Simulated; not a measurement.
# Charge state 0 of Sb_Al in AlN (P6_3mc)

Wanted: the geometry of Sb_Al at charge 0 in AlN (P6_3mc), and the states that it brings. We take a cell of 72 host atoms with 1 Al taken out and 1 Sb put in.

Method: plane-wave PAW DFT, r2SCAN; relaxation and single points of a defect supercell.

### Step 1. Set-up

The cell holds 72 atoms: 35 Al, 36 N and 1 Sb. Cell: a = 9.320 Å, b = 9.320 Å, c = 9.956 Å, α = 90.0°, β = 90.0°, γ = 120.0°. It derives from AlN (space group P6_3mc). Nearest the centre at fractional (0.444, 0.556, 0.500): Sb34 at 0.00 Å, N11 at 1.89 Å, N43 at 1.89 Å, N35 at 1.89 Å, N40 at 1.90 Å, Al9 at 3.07 Å, Al13 at 3.07 Å, Al41 at 3.07 Å.

As a file:

```xyz
72
Lattice="9.3196 0.0000 0.0000 -4.6598 8.0710 0.0000 0.0000 0.0000 9.9565" Properties=species:S:1:pos:R:3 pbc="T T T"
Al    1.5533    0.8968    2.4852
Al    0.0000    1.7936    4.9743
N     1.5533    0.8968    4.3848
N     0.0000    1.7936    1.8957
Al    1.5533    0.8968    7.4634
Al    0.0000    1.7936    9.9525
N     1.5533    0.8968    9.3631
N     0.0000    1.7936    6.8739
Al    0.0000    3.5871    2.4852
Al   -1.5533    4.4839    4.9743
N     0.0000    3.5871    4.3848
N    -1.5533    4.4839    1.8957
Al    0.0000    3.5871    7.4634
Al   -1.5533    4.4839    9.9525
N     0.0000    3.5871    9.3631
N    -1.5533    4.4839    6.8739
Al   -1.5533    6.2774    2.4852
Al   -3.1065    7.1742    4.9743
N    -1.5533    6.2774    4.3848
N    -3.1065    7.1742    1.8957
Al   -1.5533    6.2774    7.4634
Al   -3.1065    7.1742    9.9525
N    -1.5533    6.2774    9.3631
N    -3.1065    7.1742    6.8739
Al    4.6598    0.8968    2.4852
Al    3.1065    1.7936    4.9743
N     4.6598    0.8968    4.3848
N     3.1065    1.7936    1.8957
Al    4.6598    0.8968    7.4634
Al    3.1065    1.7936    9.9525
N     4.6598    0.8968    9.3631
N     3.1065    1.7936    6.8739
Al    3.1065    3.5871    2.4852
Sb    1.5533    4.4839    4.9743
N     3.1065    3.5871    4.3848
N     1.5533    4.4839    1.8957
Al    3.1065    3.5871    7.4634
Al    1.5533    4.4839    9.9525
N     3.1065    3.5871    9.3631
N     1.5533    4.4839    6.8739
Al    1.5533    6.2774    2.4852
Al    0.0000    7.1742    4.9743
N     1.5533    6.2774    4.3848
N     0.0000    7.1742    1.8957
Al    1.5533    6.2774    7.4634
Al    0.0000    7.1742    9.9525
N     1.5533    6.2774    9.3631
N     0.0000    7.1742    6.8739
Al    7.7663    0.8968    2.4852
Al    6.2130    1.7936    4.9743
N     7.7663    0.8968    4.3848
N     6.2130    1.7936    1.8957
Al    7.7663    0.8968    7.4634
Al    6.2130    1.7936    9.9525
N     7.7663    0.8968    9.3631
N     6.2130    1.7936    6.8739
Al    6.2130    3.5871    2.4852
Al    4.6598    4.4839    4.9743
N     6.2130    3.5871    4.3848
N     4.6598    4.4839    1.8957
Al    6.2130    3.5871    7.4634
Al    4.6598    4.4839    9.9525
N     6.2130    3.5871    9.3631
N     4.6598    4.4839    6.8739
Al    4.6598    6.2774    2.4852
Al    3.1065    7.1742    4.9743
N     4.6598    6.2774    4.3848
N     3.1065    7.1742    1.8957
Al    4.6598    6.2774    7.4634
Al    3.1065    7.1742    9.9525
N     4.6598    6.2774    9.3631
N     3.1065    7.1742    6.8739
```

Screening for the image-charge correction: ε∞ = (4.49, 4.49, 4.72), ε0 = (8.15, 8.15, 9.65), computed on the host (DFPT, PBEsol, on the r2SCAN cell), and a cell off the functional's own equilibrium shifts the ionic part.

The cell's shortest repeat is 9.3 Å.

### Step 2. Geometry, r2SCAN

Each atom starts 0.05 Å or so off its site in a random direction: a symmetric start keeps its symmetry, and would miss off-centre moves and Jahn–Teller distortions. Forces are taken at one point at (¼, ¼, ¼).

Contents of q0.relax/input.yaml:

```yaml
crystal:
  lattice:
    - [3.10652185, 3.0e-08, 0.0]
    - [-1.55326095, 2.69032682, 0.0]
    - [0.0, 0.0, 4.97823886]
  atoms:
    - { symbol: Al, position: [0.66666667, 0.33333333, 0.49920333] }
    - { symbol: Al, position: [0.33333333, 0.66666667, 0.99920333] }
    - { symbol: "N", position: [0.66666667, 0.33333333, 0.88079667] }
    - { symbol: "N", position: [0.33333333, 0.66666667, 0.38079667] }
  supercell: [3, 3, 2]
  defects: [{ substitution: { at: 33, symbol: Sb } }]
basis:
  ecutwfc: 500
  xc_grid: 2
hamiltonian:
  xc: r2scan
  pseudopotentials: { kind: paw, paw: { folder: soft_1 } }
kpoints:
  mp_grid: { grid: [1, 1, 1], shift: [0.25, 0.25, 0.25] }
scf:
  occupations: { method: fixed }
  max_iter: 100
output:
  forces: true
  charged_corrections: { epsilon: [4.49, 4.49, 4.72], static_epsilon: [8.15, 8.15, 9.65] }
relax:
  f_tol: 0.02
  max_steps: 80
  random_displacement: { amplitude: 0.05, seed: 9964 }
checkpoint:
  write: "../q0.relax.run"
  compress: false
  write_wavefunctions: true
  write_every: 100000
```

Run with:

```
$ dft run input.yaml --threads 4 --pin off --max-ram 7536MiB --backend cpu --events-out ev --progress --plain --runs-dir out
```

Numbers of over 12 decimals in the logs are rounded to 6 here.

The program printed:

```text
[... repeated set-up lines and file paths are left out, and long positions are rounded to six places ...]
Engine: dft, x86_64-unknown-linux-gnu
Pseudopotentials: kind: paw
Pseudopotential: Al, paw, valence charge 3, recommended cutoff 500 eV (meta_gga), soft_1/Al.paw
Pseudopotential: N, paw, valence charge 5, recommended cutoff 500 eV (meta_gga), soft_1/N.paw
Pseudopotential: Sb, paw, valence charge 15, recommended cutoff 500 eV (meta_gga), soft_1/Sb.paw
Functional definition: r2SCAN
  parameter k0 = 0.174
  parameter k1 = 0.065
  parameter a1 = 4.9479
  exchange = r2scan_x(k0 = k0, k1 = k1, a1 = a1)
  correlation = r2scan_c
Crystal: 72 atoms, lattice volume = 748.907 Å³
Basis set: ecut = 500 eV, 18913 PW (Γ), exchange–correlation on 144×144×150 points (8 copies of the dense FFT grid, shifted against one another)
Bands: 222, of which v1, the nominal top of the filled ones, is band 150 counted from 1 (149 counted from 0)
Symmetry: 1 space group operations
k-points: 1
Non-local potential: Al, projectors of the file, l = 0: 2, l = 1: 2, l = 2: 1
Non-local potential: N, projectors of the file, l = 0: 2, l = 1: 2, l = 2: 1
Non-local potential: Sb, projectors of the file, l = 0: 2, l = 1: 2, l = 2: 2, l = 3: 1
PAW form: soft (Blöchl's): semilocal exchange-correlation on the pseudo side does not see the compensation charge
PAW frozen core: Al, regenerated for the run's functional (the file was generated under x = pbe(κ = 0.804, μ = 0.219515), c = pbe(β = 0.066725))
PAW frozen core: N, regenerated for the run's functional (the file was generated under x = pbe(κ = 0.804, μ = 0.219515), c = pbe(β = 0.066725))
PAW frozen core: Sb, regenerated for the run's functional (the file was generated under x = pbe(κ = 0.804, μ = 0.219515), c = pbe(β = 0.066725))
PAW one-centre angular grid: Al, 302 points (default); XC on 160 Gauss nodes
PAW one-centre angular grid: N, 302 points (default); XC on 160 Gauss nodes
PAW one-centre angular grid: Sb, 590 points (default); XC on 160 Gauss nodes
Initial density: superposition of atomic densities (chi_scale 0.1, normalization cell, long waves kept (reshape's long-wave potential 0.16 eV rms))
Initial wavefunctions: pseudopotential atomic-orbital guess
Functional: x = r2scan, c = r2scan; τ floored in thin density (d = 2e-4 eV/Å³)
SCF iter   1: F=—  HF=-39408.693213 eV  |F-HF|=—  |Δ(HF+E_count)|=         —  Δρ=1.36e-1  dr2=1.68e2  dr2_τ=1.98e1  ethr=3.10e-3  ⟨swp⟩=4.0  Hψ=754  notcnv=0  defer=67
preconditioner: auto → Resta (q_TF=auto, 2.342 Å⁻¹)  ε∞=3.3  [insulator: Δε(μ)=1.026 eV  Ē_g=15.262 eV  n_scr=162 (ndim 8)  ℏωp=23.1 eV  f_vac=0.000  ε∞_Penn≈3.3]
SCF iter   2: F=—  HF=-39367.247084 eV  |F-HF|=—  |Δ(HF+E_count)|=    4.14e1  Δρ=4.66e-2  dr2=1.10e1  dr2_τ=3.77e0  ethr=3.10e-3  ⟨swp⟩=4.0  Hψ=537  notcnv=0  defer=66
SCF iter   3: F=—  HF=-39370.963064 eV  |F-HF|=—  |Δ(HF+E_count)|=    3.72e0  Δρ=2.39e-2  dr2=2.78e0  dr2_τ=1.49e-1  ethr=3.10e-3  ⟨swp⟩=3.0  Hψ=323  notcnv=0  defer=69
SCF iter   4: F=—  HF=-39371.272614 eV  |F-HF|=—  |Δ(HF+E_count)|=   3.10e-1  Δρ=2.79e-3  dr2=5.45e-2  dr2_τ=5.72e-3  ethr=9.27e-4  ⟨swp⟩=3.0  Hψ=307  notcnv=0  defer=69
SCF iter   5: F=—  HF=-39371.269005 eV  |F-HF|=—  |Δ(HF+E_count)|=   3.61e-3  Δρ=1.35e-3  dr2=1.72e-2  dr2_τ=1.82e-3  ethr=1.82e-5  ⟨swp⟩=3.0  Hψ=306  notcnv=0  defer=70
SCF iter   6: F=—  HF=-39371.266564 eV  |F-HF|=—  |Δ(HF+E_count)|=   2.44e-3  Δρ=2.77e-4  dr2=6.44e-4  dr2_τ=4.40e-5  ethr=5.73e-6  ⟨swp⟩=3.0  Hψ=306  notcnv=0  defer=70
SCF iter   7: F=—  HF=-39371.266165 eV  |F-HF|=—  |Δ(HF+E_count)|=   4.00e-4  Δρ=9.60e-5  dr2=7.03e-5  dr2_τ=1.03e-5  ethr=2.15e-7  ⟨swp⟩=2.0  Hψ=334  notcnv=0  defer=70
SCF iter   8: F=-39371.266159 eV  HF=-39371.266160 eV  |F-HF|=1.83e-6  |Δ(HF+E_count)|=   4.19e-6  Δρ=3.03e-5  dr2=6.47e-6  dr2_τ=5.83e-7  ethr=3.33e-9  ⟨swp⟩=5.0  Hψ=672  notcnv=0
SCF 1 converged in 8 iterations: F = -39371.266159 eV  dr2 = 6.47e-6
  greatest PAW one-centre occupation: 0.996 electrons in one spin orbital (limit 2), on the Sb atom at site 33 (counted from 0), in its partial waves of l = 2
relax step   1: F+E_penalty+E_count = -39371.26615859 eV  Δ(F+E_penalty+E_count) = +0.000e0 eV  max|allowed force component| = 5.901e0 eV/Å  Δτ_max = 0.0000 Å  (8 SCF iters, dr2 threshold 1.00e-5 eV, accepted)
[... the SCF cycles and remarks between the steps are left out from here to the last step ...]
relax step   2: F+E_penalty+E_count = -39375.56941404 eV  Δ(F+E_penalty+E_count) = -4.303e0 eV  max|allowed force component| = 3.765e0 eV/Å  Δτ_max = 0.1963 Å  (6 SCF iters, dr2 threshold 1.00e-4 eV, accepted)
relax step   3: F+E_penalty+E_count = -39377.24738036 eV  Δ(F+E_penalty+E_count) = -1.678e0 eV  max|allowed force component| = 1.073e0 eV/Å  Δτ_max = 0.1985 Å  (6 SCF iters, dr2 threshold 1.00e-4 eV, accepted)
relax step   4: F+E_penalty+E_count = -39377.46360927 eV  Δ(F+E_penalty+E_count) = -2.162e-1 eV  max|allowed force component| = 4.996e-1 eV/Å  Δτ_max = 0.1049 Å  (6 SCF iters, dr2 threshold 9.35e-5 eV, accepted)
relax step   5: F+E_penalty+E_count = -39377.61476817 eV  Δ(F+E_penalty+E_count) = -1.512e-1 eV  max|allowed force component| = 1.230e0 eV/Å  Δτ_max = 0.2000 Å  (6 SCF iters, dr2 threshold 2.03e-5 eV, accepted)
relax step   6: F+E_penalty+E_count = -39377.64126304 eV  Δ(F+E_penalty+E_count) = -2.649e-2 eV  max|allowed force component| = 1.153e0 eV/Å  Δτ_max = 0.1951 Å  (6 SCF iters, dr2 threshold 1.00e-4 eV, accepted)
relax step   7: F+E_penalty+E_count = -39377.71654442 eV  Δ(F+E_penalty+E_count) = -7.528e-2 eV  max|allowed force component| = 7.183e-1 eV/Å  Δτ_max = 0.1528 Å  (6 SCF iters, dr2 threshold 1.00e-4 eV, accepted)
relax step   8: F+E_penalty+E_count = -39377.78460739 eV  Δ(F+E_penalty+E_count) = -6.806e-2 eV  max|allowed force component| = 1.429e-1 eV/Å  Δτ_max = 0.0600 Å  (5 SCF iters, dr2 threshold 1.00e-4 eV, accepted)
relax step   9: F+E_penalty+E_count = -39377.78025996 eV  Δ(F+E_penalty+E_count) = +4.347e-3 eV  max|allowed force component| = 1.238e-1 eV/Å  Δτ_max = 0.0146 Å  (6 SCF iters, dr2 threshold 1.28e-6 eV, rejected (line search))
relax step  10: F+E_penalty+E_count = -39377.78680545 eV  Δ(F+E_penalty+E_count) = -2.198e-3 eV  max|allowed force component| = 3.486e-2 eV/Å  Δτ_max = 0.0071 Å  (7 SCF iters, accepted)
relax step  11: F+E_penalty+E_count = -39377.78695056 eV  Δ(F+E_penalty+E_count) = -1.451e-4 eV  max|allowed force component| = 2.956e-2 eV/Å  Δτ_max = 0.0062 Å  (6 SCF iters, accepted)
SCF iter   1: F=—  HF=-39377.787521 eV  |F-HF|=—  |Δ(HF+E_count)|=         —  Δρ=1.62e-4  dr2=2.29e-4  dr2_τ=6.32e-4  ethr=9.73e-7  ⟨swp⟩=5.0  Hψ=429  notcnv=0  defer=70
SCF iter   2: F=—  HF=-39377.787509 eV  |F-HF|=—  |Δ(HF+E_count)|=   1.24e-5  Δρ=8.70e-5  dr2=5.86e-5  dr2_τ=1.07e-6  ethr=7.65e-8  ⟨swp⟩=2.0  Hψ=339  notcnv=0  defer=65
SCF iter   3: F=—  HF=-39377.786982 eV  |F-HF|=—  |Δ(HF+E_count)|=   5.26e-4  Δρ=2.03e-5  dr2=2.53e-6  dr2_τ=4.88e-7  ethr=1.95e-8  ⟨swp⟩=2.0  Hψ=296  notcnv=0  defer=64
SCF iter   4: F=—  HF=-39377.786982 eV  |F-HF|=—  |Δ(HF+E_count)|=   6.66e-8  Δρ=7.97e-6  dr2=3.81e-7  dr2_τ=5.06e-8  ethr=8.43e-10  ⟨swp⟩=2.0  Hψ=303  notcnv=0  defer=64
SCF iter   5: F=-39377.786983 eV  HF=-39377.786983 eV  |F-HF|=1.10e-8  |Δ(HF+E_count)|=   7.11e-8  Δρ=2.51e-6  dr2=4.88e-8  dr2_τ=5.75e-9  ethr=3.33e-11  ⟨swp⟩=4.0  Hψ=671  notcnv=0
SCF 12 converged in 5 iterations: F = -39377.786983 eV  dr2 = 4.88e-8
relax step  12: F+E_penalty+E_count = -39377.78698254 eV  Δ(F+E_penalty+E_count) = -3.198e-5 eV  max|allowed force component| = 1.994e-2 eV/Å  Δτ_max = 0.0028 Å  (5 SCF iters, accepted)
NSCF: frozen V_eff on 1 k-points
the band table was solved once a step of the walk had ended and its energy, with any forces and stress, was formed, with the checks that follow a solve (1195 applications of the Hamiltonian). They found nothing against the state; [...]
iter 1 solved again at ethr=1.63e-11 eV; its pass at ethr=3.10e-3 eV (dr2=4.88e-8 eV) is discarded
SCF iter   1: F=—  HF=-39377.786983 eV  |F-HF|=—  |Δ(HF+E_count)|=         —  Δρ=2.51e-6  dr2=4.88e-8  dr2_τ=5.74e-9  ethr=1.63e-11  ⟨swp⟩=1.0  Hψ=619  notcnv=0
SCF iter   2: F=-39377.786983 eV  HF=-39377.786983 eV  |F-HF|=4.67e-9  |Δ(HF+E_count)|=   1.99e-9  Δρ=1.30e-6  dr2=1.12e-8  dr2_τ=1.02e-9  ethr=1.63e-11  ⟨swp⟩=4.0  Hψ=635  notcnv=0
SCF 13 converged in 2 iterations: F = -39377.786983 eV  dr2 = 1.12e-8
NSCF: frozen V_eff on 1 k-points
the band table was solved once a step of the walk had ended and its energy, with any forces and stress, was formed, with the checks that follow a solve (788 applications of the Hamiltonian). They found nothing against the state; [...]
SCF converged after 2 iterations
Free energy (F): -39377.786983 eV
Harris-Foulkes:  -39377.786983 eV  (|F-HF|=4.67e-9)
Internal energy: -39377.786983 eV  (E = F + TS)
E sigma→0 (E₀):  -39377.786983 eV
Fermi energy:    9.305136 eV
--- Per-component energies (eV) ---
  E_band       = 288.733473
  E_kinetic    = 5835.728197
  E_local      = -9486.491234  (includes V_loc(G=0)·N_el)
  E_nonlocal   = 1955.095014
  E_hartree    = 3660.424298
  E_xc         = -3528.425413
  E_vxc        = -4316.376534  (∫ρ·V_xc dr)
  E_paw        = -25871.636489  (= ΣΔE_a)
  E_vpaw       = -1251.056201  (= ΣTr[D̂ρ^β])
  E_aug_tail   = 0.000409  (compensation charges beyond the density's cutoff)
  E_vtau       = 230.984639  (kinetic-family band-sum trace: ∫τ·v_τ [+ j·A + Jᵃ·Aᵃ] dr)
  E_ewald      = -11939.819705
  E_core_change = -2.662059  (= ΣΔE_core)
  E_smearing   = -0.000000  (= −TS)
  E_closure    = 0.000000  (closes the sum)
  Σ components = -39377.786983   (vs F -39377.786983, Δ=0.00e0)
--- Forces (eV/Å), atoms counted from 1 ---
  atom   1  Al    -0.00527508    -0.00009539     0.00148663
  atom   2  Al     0.00720679     0.00812537    -0.00254635
  [... 6 atoms left out ...]
  atom   9  Al    -0.00264958    -0.00360109     0.00899217
  [... 1 atom left out ...]
  atom  11  N     -0.01529750    -0.00941909    -0.01147709
  [... 1 atom left out ...]
  atom  13  Al    -0.00007900     0.01013542    -0.00639097
  [... 20 atoms left out ...]
  atom  34  Sb     0.00269510    -0.00226549     0.01704425
  atom  35  N      0.01611956    -0.01079340    -0.01157794
  [... 1 atom left out ...]
  atom  37  Al     0.00002724     0.00677994    -0.00413294
  [... 2 atoms left out ...]
  atom  40  N     -0.00355214     0.00230718     0.01582805
  atom  41  Al    -0.00102225    -0.00335430     0.00851170
  [... 1 atom left out ...]
  atom  43  N     -0.00061310     0.01819486    -0.01176804
  [... 1 atom left out ...]
  atom  45  Al    -0.00283496    -0.00306482    -0.00833186
  [... 27 atoms left out ...]
  max |Σ_I F_I| component: 3.35e-3 eV/Å
--- Band table (eV) ---
  k-point 0: bands = ["-21.1514", "-21.1499", "-21.0716", "-21.0674", [... 214 left out ...] "18.1705", "18.2408", "18.3109", "18.4887"]
--- Relaxed structure (12 steps of the walk, 11 accepted, 0 SCFs on fresh bases) ---
  F+E_penalty+E_count = -39377.78698254 eV   max|allowed force component| = 1.994e-2 eV/Å
  atoms:
    - { symbol: Al, position: [0.221668, 0.110121, 0.249976] }
    - { symbol: Al, position: [0.108519, 0.220270, 0.498701] }
    [... 6 atoms left out ...]
    - { symbol: Al, position: [0.221166, 0.443980, 0.233399] }
    [... 1 atom left out ...]
    - { symbol: N, position: [0.206615, 0.436777, 0.424009] }
    [... 1 atom left out ...]
    - { symbol: Al, position: [0.217085, 0.441950, 0.764300] }
    [... 20 atoms left out ...]
    - { symbol: Sb, position: [0.443736, 0.556142, 0.505168] }
    - { symbol: N, position: [0.562344, 0.437922, 0.424507] }
    [... 1 atom left out ...]
    - { symbol: Al, position: [0.558094, 0.442006, 0.764264] }
    [... 2 atoms left out ...]
    - { symbol: N, position: [0.444620, 0.555527, 0.771576] }
    - { symbol: Al, position: [0.556151, 0.778934, 0.233483] }
    [... 1 atom left out ...]
    - { symbol: N, position: [0.563288, 0.793331, 0.424148] }
    [... 1 atom left out ...]
    - { symbol: Al, position: [0.558146, 0.783057, 0.764337] }
    [... 27 atoms left out ...]
```

The job ended after 91 s (4 threads of Intel Xeon Platinum 8488C (Sapphire Rapids), shared host; peak memory 1.7 GiB; 5.6 min of CPU time).

Relaxation path:

```tsv
step	energy less that of the first step (eV)	largest force component (eV/Å)
1	0.0000	5.9007
2	-4.3033	3.7650
3	-5.9812	1.0729
4	-6.1974	0.4996
5	-6.3486	1.2305
6	-6.3751	1.1526
7	-6.4504	0.7183
8	-6.5184	0.1429
9	-6.5141	0.1238
10	-6.5206	0.0349
11	-6.5208	0.0296
12	-6.5208	0.0199
```

Relaxation step 9 was tried and not accepted.

The atoms that moved most (Å, from the sites as typed, ahead of the random displacement, the mean shift of all atoms taken out):

```tsv
atom	dx	dy	dz	length
N40	0.003	-0.002	0.804	0.804
Al38	0.001	0.000	-0.234	0.234
N11	-0.109	-0.063	-0.168	0.210
N43	0.001	0.124	-0.166	0.208
N35	0.095	-0.054	-0.163	0.196
N47	-0.003	0.119	0.125	0.173
N15	-0.104	-0.057	0.125	0.172
N39	0.100	-0.058	0.124	0.169
```

The largest force component ends at 0.0199 eV/Å, within the tolerance of 0.02 eV/Å. The energy fell by 6.52 eV, counted from the randomly displaced start.

Neighbours of Sb34 at the end:

```tsv
atom	distance (Å)
N35	2.073
N43	2.077
N11	2.077
N40	2.653
Al10	3.120
Al42	3.122
Al2	3.128
Al66	3.131
Al26	3.132
Al58	3.133
Al13	3.163
Al45	3.164
Al37	3.171
```

Among the bonds that opened: N40–Sb34 1.90 to 2.65 Å.

(Part 1 of 2 ends here.)

[Logs are printed without paths, hosts, clocks, repeated set-up lines and the standing remarks that a program may print on its own settings, such as how far it seeks lower states.]

[Hosts, paths, dates, database ids (printed as entryN), source tags and the programs' standing remarks are cut or masked in the printed files.]

[A defect's name tells the site on which it was built; relaxed atoms can leave that site.]

[For some hosts the program warned that the k-mesh of the response run may be too coarse for force constants and the static dielectric constant; such warnings are not shown here.]
